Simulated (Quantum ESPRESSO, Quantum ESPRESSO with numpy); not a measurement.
Computed results, one entry a study.

### CaS (Oldhamite): polar coupling, polarons and model mobilities

Symmetry: Fm-3m, No. 225, cubic system. The conventional cell has a = 5.686 Å, b = 5.686 Å, c = 5.686 Å, α = 90.00°, β = 90.00°, γ = 90.00°. Nearest to Ca lie 6 S at 2.84 Å. Nearest to S lie 6 Ca at 2.84 Å. Farther neighbours and most contacts between anions are not listed.

```yaml
method: DFT PBE, scalar-relativistic, plane waves, GBRV ultrasoft pseudopotentials
program: Quantum ESPRESSO 7.5 and Quantum ESPRESSO with numpy post-processing
settings_of_one_run: cutoff 40 Ry, 8×8×8 k-mesh, fixed occupations, acoustic sum rule “simple”, q direction (1, 0, 0)
notes: The database entry behind the starting cell differs from later determinations by our own check (0.1 to 0.3 % short, probably kX units). Two models stand side by side: the polaron model dresses the carrier and counts polar modes alone, while the relaxation-time model keeps the bare mass and adds acoustic and impurity scattering, so their mobilities need not agree. Hellwarth’s formula also reads low where kT is well under the phonon energy, by about 3kT/2ħω. These are closed-form models on parabolic, isotropic bands, good for trends. They leave out intervalley, optical deformation and piezoelectric scattering, so where polar coupling is weak the mobilities can be several times too high, for holes up to ten times. Semilocal functionals usually give gaps that are too small, and light masses that are too light along with them. Without spin–orbit coupling the valence top is threefold; the coupling would split off one band and change the heavy-hole masses.
electron_polaron: α = 1.48, binding 64 meV, Hellwarth mobility (polar modes) 45.3 cm²/Vs at 300 K
hole_polaron: α = 1.86, binding 80.8 meV, Hellwarth mobility (polar modes) 16 cm²/Vs at 300 K
electron_mobility_model_300_k_1e17_cm_minus3: 75.7 cm²/Vs
hole_mobility_model_300_k_1e17_cm_minus3: 29.3 cm²/Vs
electron_hydrogenic_level: 40.5 meV, effective-mass donor or acceptor, conductivity mass and static constant
electron_bohr_radius: 15 Å
hole_hydrogenic_level: 83.6 meV, effective-mass donor or acceptor, conductivity mass and static constant
hole_bohr_radius: 7.24 Å
froehlich_estimate_of_the_gap_shift: -140.9 meV, zero-point, weak-coupling estimate
wannier_exciton_binding: 153, 27.3 meV, with eps_inf and with eps_static
```

Both carriers couple with intermediate strength, and form large polarons of raised mass. The continuum model cannot tell whether a carrier traps itself on a few atoms, as holes do in many halides and oxides.

Wall times in the study that this comes from, which may hold more runs than are used here (PBE, CaS, 2 atoms, cutoff 40 Ry), on shared hosts:

| program | run | k-mesh | dense mesh | hardware | runs | wall time |
| --- | --- | --- | --- | --- | --- | --- |
| Quantum ESPRESSO's pw.x | SCF | 6×6×6 | – | 4 MPI ranks of Intel Xeon Platinum 8488C (Sapphire Rapids) | 7 | 3 to 4.1 s each |
| Quantum ESPRESSO's pw.x | SCF | 8×8×8 | – | 4 MPI ranks of Intel Xeon Platinum 8488C (Sapphire Rapids) | 1 | 4.7 s |
| Quantum ESPRESSO's pw.x | states at fixed density | 20×20×20 | 20×20×20 | 4 MPI ranks of Intel Xeon Platinum 8488C (Sapphire Rapids) | 1 | 11 s |
| Quantum ESPRESSO's pw.x | bands at fixed density | – | – | 4 MPI ranks of Intel Xeon Platinum 8488C (Sapphire Rapids) | 8 | 1.9 to 5.9 s each |
| Quantum ESPRESSO's ph.x | phonons by linear response | 8×8×8 | – | 4 MPI ranks of Intel Xeon Platinum 8488C (Sapphire Rapids) | 1 | 37 s |
| Quantum ESPRESSO's dynmat.x | zone-centre modes, IR and Raman | 8×8×8 | – | 1 thread of Intel Xeon Platinum 8488C (Sapphire Rapids) | 2 | 0.64 to 0.67 s each |

Each time is that of one step. Some steps read the files of earlier runs, which need not all be listed here.

[Launcher and loader lines and one remark on files are left out of these logs.]

[Logs are printed without paths, hosts, clocks, repeated set-up lines and the standing remarks that a program may print on its own settings, such as how far it seeks lower states.]

[Hosts, paths, dates, database ids (printed as entryN), source tags and the programs' standing remarks are cut or masked in the printed files.]
